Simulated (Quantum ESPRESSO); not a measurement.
# Be2C (Fm-3m): phonons against volume, part 2 of 9

Aim: how the vibrations of Be2C shift with volume, and the expansion that follows.

Measurements to reproduce:
- heat capacity C_P per formula unit 43.3 J/mol/K near room temperature (given in “High-Throughput Prediction of Finite-Temperature Properties using the Quasi-Harmonic Approximation”, 2016, arXiv:1603.06924)

Quantum ESPRESSO 7.5; DFT PBE, scalar-relativistic, plane waves, GBRV ultrasoft pseudopotentials.

So far. Step 2 (Probe on a coarse mesh): The start is under 0.18 GPa at this level and looks like an insulator or semiconductor on this mesh.

The database entry behind the starting cell differs from later determinations by our own check (0.1 to 0.3 % short, probably kX units), so it need not match the best structure at ambient conditions.

### Step 3. Relaxation

Phonons are second derivatives about a minimum, so cell and atoms are relaxed first, inside the symmetry of the start.

Input file relax.in:

```
&CONTROL
  calculation   = 'vc-relax'
  prefix        = 'x'
  outdir        = './tmp'
  pseudo_dir    = './pseudo'
  tprnfor       = .true.
  tstress       = .true.
  forc_conv_thr = 2.0d-05
  etot_conv_thr = 1.0d-07
  nstep         = 40
/
&SYSTEM
  ibrav       = 0
  nat         = 3
  ntyp        = 2
  ecutwfc     = 45.0
  ecutrho     = 270.0
  occupations = 'fixed'
  nbnd        = 8
/
&ELECTRONS
  conv_thr         = 1.0d-11
  mixing_beta      = 0.7
  electron_maxstep = 100
/
&IONS
/
&CELL
  press_conv_thr = 0.1
/
ATOMIC_SPECIES
 Be      9.0122  Be.upf
 C      12.0110  C.upf
CELL_PARAMETERS angstrom
     0.000000000    2.165000000    2.165000000
     2.165000000    0.000000000    2.165000000
     2.165000000    2.165000000    0.000000000
ATOMIC_POSITIONS crystal
 Be     0.250000000   0.250000000   0.250000000
 Be     0.750000000   0.750000000   0.750000000
 C      0.000000000   0.000000000   0.000000000
K_POINTS automatic
 12 12 12 0 0 0
```

Command:

```sh
OMP_NUM_THREADS=1 mpirun -n 8 pw.x -nk 8 -in relax.in > relax.out
```

What it wrote:

```text
[banner, memory and clock lines left out]
Program PWSCF v.7.5

     Message from routine setup:
     using ibrav=0 with symmetry is DISCOURAGED, use correct ibrav instead

     G-vector sticks info

     bravais-lattice index     =            0
     lattice parameter (alat)  =       5.7859  a.u.
     unit-cell volume          =     136.9621 (a.u.)^3
     number of atoms/cell      =            3
     number of atomic types    =            2
     number of electrons       =        12.00
     number of Kohn-Sham states=            8
     kinetic-energy cutoff     =      45.0000  Ry
     charge density cutoff     =     270.0000  Ry
     scf convergence threshold =      1.0E-11
     mixing beta               =       0.7000
     number of iterations used =            8  plain     mixing
     energy convergence thresh.=      1.0E-07
     force convergence thresh. =      2.0E-05
     press convergence thresh. =      1.0E-01
     Exchange-correlation= SLA  PW   PBE  PBE
                           (   1   4   3   4   0   0   0)
     nstep                     =           40

     celldm(1)=   5.785911  celldm(2)=   0.000000  celldm(3)=   0.000000
     celldm(4)=   0.000000  celldm(5)=   0.000000  celldm(6)=   0.000000

     crystal axes: (cart. coord. in units of alat)
               a(1) = (   0.000000   0.707107   0.707107 )
               a(2) = (   0.707107   0.000000   0.707107 )
               a(3) = (   0.707107   0.707107   0.000000 )

     reciprocal axes: (cart. coord. in units 2 pi/alat)
               b(1) = ( -0.707107  0.707107  0.707107 )
               b(2) = (  0.707107 -0.707107  0.707107 )
               b(3) = (  0.707107  0.707107 -0.707107 )

     PseudoPot. # 1 for Be read from file:
     ./pseudo/Be.upf
     Pseudo is Ultrasoft, Zval =  4.0
     Using radial grid of  769 points,  6 beta functions with:
                l(1) =   0
                l(2) =   0
                l(3) =   0
                l(4) =   1
                l(5) =   1
                l(6) =   2
     Q(r) pseudized with 10 coefficients,  rinner =    1.000   1.000   1.000
                                                       1.000   1.000

     PseudoPot. # 2 for C  read from file:
     ./pseudo/C.upf
     Pseudo is Ultrasoft + core correction, Zval =  4.0
     Using radial grid of  721 points,  4 beta functions with:
                l(1) =   0
                l(2) =   0
                l(3) =   1
                l(4) =   1
     Q(r) pseudized with  8 coefficients,  rinner =    1.100   1.100   1.100

     atomic species   valence    mass     pseudopotential
     Be                4.00     9.01220     Be( 1.00)
     C                 4.00    12.01100     C ( 1.00)

     48 Sym. Ops., with inversion, found

   Cartesian axes

     site n.     atom                  positions (alat units)
         1        Be     tau(   1) = (   0.3535534   0.3535534   0.3535534  )
         2        Be     tau(   2) = (   1.0606602   1.0606602   1.0606602  )
         3        C      tau(   3) = (   0.0000000   0.0000000   0.0000000  )

     number of k points=    72
                       cart. coord. in units 2pi/alat
        k(    1) = (   0.0000000   0.0000000   0.0000000), wk =   0.0011574
        k(    2) = (   0.0589256   0.0589256  -0.0589256), wk =   0.0092593
        k(    3) = (   0.1178511   0.1178511  -0.1178511), wk =   0.0092593
        k(    4) = (   0.1767767   0.1767767  -0.1767767), wk =   0.0092593
        k(    5) = (   0.2357023   0.2357023  -0.2357023), wk =   0.0092593
        k(    6) = (   0.2946278   0.2946278  -0.2946278), wk =   0.0092593
        k(    7) = (  -0.3535534  -0.3535534   0.3535534), wk =   0.0046296
        k(    8) = (   0.1178511   0.0000000  -0.0000000), wk =   0.0069444
        k(    9) = (   0.1767767   0.0589256  -0.0589256), wk =   0.0277778
        k(   10) = (   0.2357023   0.1178511  -0.1178511), wk =   0.0277778
        k(   11) = (   0.2946278   0.1767767  -0.1767767), wk =   0.0277778
        k(   12) = (   0.3535534   0.2357023  -0.2357023), wk =   0.0277778
        k(   13) = (  -0.2946278  -0.4124790   0.4124790), wk =   0.0277778
        k(   14) = (  -0.2357023  -0.3535534   0.3535534), wk =   0.0277778
        k(   15) = (  -0.1767767  -0.2946278   0.2946278), wk =   0.0277778
        k(   16) = (  -0.1178511  -0.2357023   0.2357023), wk =   0.0277778
[...]
Dense  grid:    10177 G-vectors     FFT dimensions: (  32,  32,  32)

     Smooth grid:     5601 G-vectors     FFT dimensions: (  25,  25,  25)

     Initial potential from superposition of free atoms

     starting charge      11.9996, renormalised to      12.0000
     Starting wfcs are   14 randomized atomic wfcs

     per-process dynamical memory:    17.2 Mb

     Self-consistent Calculation

     iteration #  1     ecut=    45.00 Ry     beta= 0.70
     Davidson diagonalization with overlap
     ethr =  1.00E-02,  avg # of iterations =  2.0

     total energy              =     -67.94174413 Ry
     estimated scf accuracy    <       0.25833350 Ry

     iteration #  2     ecut=    45.00 Ry     beta= 0.70
     Davidson diagonalization with overlap
     ethr =  2.15E-03,  avg # of iterations =  2.2

     total energy              =     -68.02107020 Ry
     estimated scf accuracy    <       0.09442252 Ry

     iteration #  3     ecut=    45.00 Ry     beta= 0.70
     Davidson diagonalization with overlap
     ethr =  7.87E-04,  avg # of iterations =  2.0

     total energy              =     -68.03419390 Ry
     estimated scf accuracy    <       0.00160022 Ry

     iteration #  4     ecut=    45.00 Ry     beta= 0.70
     Davidson diagonalization with overlap
     ethr =  1.33E-05,  avg # of iterations =  4.2

     total energy              =     -68.03477382 Ry
     estimated scf accuracy    <       0.00105320 Ry

     iteration #  5     ecut=    45.00 Ry     beta= 0.70
     Davidson diagonalization with overlap
     ethr =  8.78E-06,  avg # of iterations =  2.1

     total energy              =     -68.03484995 Ry
     estimated scf accuracy    <       0.00005986 Ry

     iteration #  6     ecut=    45.00 Ry     beta= 0.70
     Davidson diagonalization with overlap
     ethr =  4.99E-07,  avg # of iterations =  3.7

     total energy              =     -68.03487763 Ry
     estimated scf accuracy    <       0.00004224 Ry

     iteration #  7     ecut=    45.00 Ry     beta= 0.70
     Davidson diagonalization with overlap
     ethr =  3.52E-07,  avg # of iterations =  2.0

     total energy              =     -68.03488242 Ry
     estimated scf accuracy    <       0.00000117 Ry

     iteration #  8     ecut=    45.00 Ry     beta= 0.70
[...]
atomic species   valence    mass     pseudopotential
     Be                4.00     9.01220     Be( 1.00)
     C                 4.00    12.01100     C ( 1.00)

     48 Sym. Ops., with inversion, found

   Cartesian axes

     site n.     atom                  positions (alat units)
         1        Be     tau(   1) = (   0.3536534   0.3536534   0.3536534  )
         2        Be     tau(   2) = (   1.0609602   1.0609602   1.0609602  )
         3        C      tau(   3) = (  -0.0000000   0.0000000   0.0000000  )

     number of k points=    72
                       cart. coord. in units 2pi/alat
[...]
k(   65) = (  -0.2356356  -0.4712712   0.7069068), wk =   0.0277778
        k(   66) = (  -0.1767267  -0.4123623   0.6479979), wk =   0.0555556
        k(   67) = (  -0.1178178  -0.3534534   0.5890890), wk =   0.0277778
        k(   68) = (  -0.1178178  -0.4712712   0.7069068), wk =   0.0277778
        k(   69) = (  -0.0589089  -0.4123623   0.6479979), wk =   0.0555556
        k(   70) = (   0.0000000  -0.3534534   0.5890890), wk =   0.0277778
        k(   71) = (  -0.7069068   0.2356356  -0.0000000), wk =   0.0138889
        k(   72) = (  -0.7069068   0.3534534  -0.0000000), wk =   0.0069444

     Dense  grid:    10177 G-vectors     FFT dimensions: (  32,  32,  32)

     Smooth grid:     5601 G-vectors     FFT dimensions: (  25,  25,  25)

     Initial potential from superposition of free atoms

     starting charge      11.9996, renormalised to      12.0000
     Starting wfcs are   14 randomized atomic wfcs

     per-process dynamical memory:    18.7 Mb

     Self-consistent Calculation

[...]
total energy              =     -68.03488480 Ry
[...]
iteration #  8     ecut=    45.00 Ry     beta= 0.70
     Davidson diagonalization with overlap
     ethr =  8.92E-09,  avg # of iterations =  2.0

     total energy              =     -68.03488498 Ry
     estimated scf accuracy    <          1.7E-09 Ry

     iteration #  9     ecut=    45.00 Ry     beta= 0.70
     Davidson diagonalization with overlap
     ethr =  1.44E-11,  avg # of iterations =  4.0

     total energy              =     -68.03488498 Ry
     estimated scf accuracy    <          2.0E-11 Ry

     iteration # 10     ecut=    45.00 Ry     beta= 0.70
     Davidson diagonalization with overlap
     ethr =  1.69E-13,  avg # of iterations =  4.7

     total energy              =     -68.03488498 Ry
     estimated scf accuracy    <          1.8E-09 Ry

     iteration # 11     ecut=    45.00 Ry     beta= 0.70
     Davidson diagonalization with overlap
     ethr =  1.69E-13,  avg # of iterations =  4.3

     total energy              =     -68.03488498 Ry
     estimated scf accuracy    <          2.2E-12 Ry

     iteration # 12     ecut=    45.00 Ry     beta= 0.70
     Davidson diagonalization with overlap
     ethr =  1.00E-13,  avg # of iterations =  1.0

     total energy              =     -68.03488498 Ry
     estimated scf accuracy    <          1.3E-12 Ry

     iteration # 13     ecut=    45.00 Ry     beta= 0.70
     Davidson diagonalization with overlap
     ethr =  1.00E-13,  avg # of iterations =  1.0

     total energy              =     -68.03488498 Ry
     estimated scf accuracy    <          1.5E-12 Ry

     iteration # 14     ecut=    45.00 Ry     beta= 0.70
     Davidson diagonalization with overlap
     ethr =  1.00E-13,  avg # of iterations =  1.0

     total energy              =     -68.03488498 Ry
     estimated scf accuracy    <          1.5E-13 Ry

     iteration # 15     ecut=    45.00 Ry     beta= 0.70
     Davidson diagonalization with overlap
     ethr =  1.00E-13,  avg # of iterations =  1.0

     End of self-consistent calculation

          k = 0.0000 0.0000 0.0000 (   725 PWs)   bands (ev):

[...]
k = 0.1178-0.0000 0.0000 (   693 PWs)   bands (ev):

[...]
k = 0.2356-0.0000 0.0000 (   693 PWs)   bands (ev):

[...]
k = 0.3535 0.0000-0.0000 (   713 PWs)   bands (ev):

[...]
k = 0.4124 0.0589-0.0589 (   701 PWs)   bands (ev):

[...]
k = 0.4713 0.1178-0.1178 (   694 PWs)   bands (ev):

[...]
k = 0.4713-0.0000 0.0000 (   693 PWs)   bands (ev):

[...]
k = 0.5302 0.0589-0.0589 (   695 PWs)   bands (ev):

[...]
k = 0.5891 0.0000-0.0000 (   700 PWs)   bands (ev):

[...]
k = 0.0000-0.5891 0.5891 (   700 PWs)   bands (ev):

[...]
k = 0.2356 0.1178 0.0000 (   689 PWs)   bands (ev):

[...]
k = 0.2945 0.1767-0.0589 (   699 PWs)   bands (ev):

[...]
k = 0.3535 0.2356-0.1178 (   698 PWs)   bands (ev):

[...]
k = 0.3535 0.1178 0.0000 (   700 PWs)   bands (ev):

[...]
k = 0.4124 0.1767-0.0589 (   693 PWs)   bands (ev):

[...]
k = 0.0000-0.2356 0.3535 (   692 PWs)   bands (ev):

[...]
k = 0.4713 0.1178 0.0000 (   700 PWs)   bands (ev):

[...]
k =-0.1178-0.5891 0.7069 (   693 PWs)   bands (ev):

[...]
k =-0.0589-0.5302 0.6480 (   698 PWs)   bands (ev):

[...]
k =-0.0000-0.4713 0.5891 (   704 PWs)   bands (ev):

[...]
k =-0.7069 0.1178-0.0000 (   702 PWs)   bands (ev):

[...]
k =-0.2356-0.4713 0.7069 (   695 PWs)   bands (ev):

   -89.3755 -89.3635  -2.3011   3.7378   5.2942   6.6861  15.0246  17.1319

          k =-0.1767-0.4124 0.6480 (   701 PWs)   bands (ev):

   -89.3726 -89.3663  -1.6775   2.9457   5.0071   6.0615  15.3292  17.3316

          k =-0.1178-0.3535 0.5891 (   702 PWs)   bands (ev):

   -89.3695 -89.3695  -1.3758   2.5392   5.0265   5.7630  15.4232  17.2243

          k =-0.1178-0.4713 0.7069 (   704 PWs)   bands (ev):

   -89.3733 -89.3656  -1.4933   3.4576   4.8394   5.1067  14.3063  17.4828

          k =-0.0589-0.4124 0.6480 (   706 PWs)   bands (ev):

   -89.3710 -89.3679  -1.1611   3.2496   4.3173   4.9624  15.0667  18.3655

          k = 0.0000-0.3535 0.5891 (   702 PWs)   bands (ev):

   -89.3703 -89.3686  -1.2449   3.0940   4.2866   5.3789  15.5285  17.8189

          k =-0.7069 0.2356-0.0000 (   708 PWs)   bands (ev):

   -89.3725 -89.3664  -1.1262   3.6920   4.1295   4.6840  14.0682  17.6073

          k =-0.7069 0.3535-0.0000 (   700 PWs)   bands (ev):

   -89.3694 -89.3694  -1.0365   3.7992   4.1519   4.1519  15.7539  18.1915

     highest occupied, lowest unoccupied level (ev):    10.0402   11.2137

!    total energy              =     -68.03488498 Ry
     estimated scf accuracy    <          8.0E-14 Ry

     The total energy is the sum of the following terms:
     one-electron contribution =     -27.08550883 Ry
     hartree contribution      =      10.43522397 Ry
     xc contribution           =     -13.96552477 Ry
     ewald contribution        =     -37.41907536 Ry

     convergence has been achieved in  15 iterations

     Forces acting on atoms (cartesian axes, Ry/au):

     atom    1 type  1   force =    -0.00000000    0.00000000   -0.00000000
     atom    2 type  1   force =     0.00000000   -0.00000000    0.00000000
     atom    3 type  2   force =     0.00000000    0.00000000   -0.00000000

     Total force =     0.000000     Total SCF correction =     0.000000

     Computing stress (Cartesian axis) and pressure

          total   stress  (Ry/bohr**3)                   (kbar)     P=        0.01
   0.00000008   0.00000000   0.00000000            0.01        0.00        0.00
   0.00000000   0.00000008  -0.00000000            0.00        0.01       -0.00
   0.00000000   0.00000000   0.00000008            0.00        0.00        0.01

     XML data file, charge density, pseudopotentials, collected wavefunctions
```

It took 5.4 s on 8 MPI ranks of Arm Neoverse V1, shared host; 42 s of CPU time.

Little changed from the start: no atom moved by 0.005 Å and no cell edge by 0.1 %.

Numbers from this step:

- volume per atom: 6.771 Å³
- pressure: 0.001 GPa

After the last step pw.x solved the final cell once more on a basis chosen for it, which moves the energy without moving the atoms.

(Continued in part 3 of 9.)

[Logs are printed without paths, hosts, clocks, repeated set-up lines and the standing remarks that a program may print on its own settings, such as how far it seeks lower states.]

[Hosts, paths, dates, database ids (printed as entryN), source tags and the programs' standing remarks are cut or masked in the printed files.]

[A step with changed settings may run another functional than the one named; its input shows which.]

[Of the runs on displaced cells, only some may be shown.]
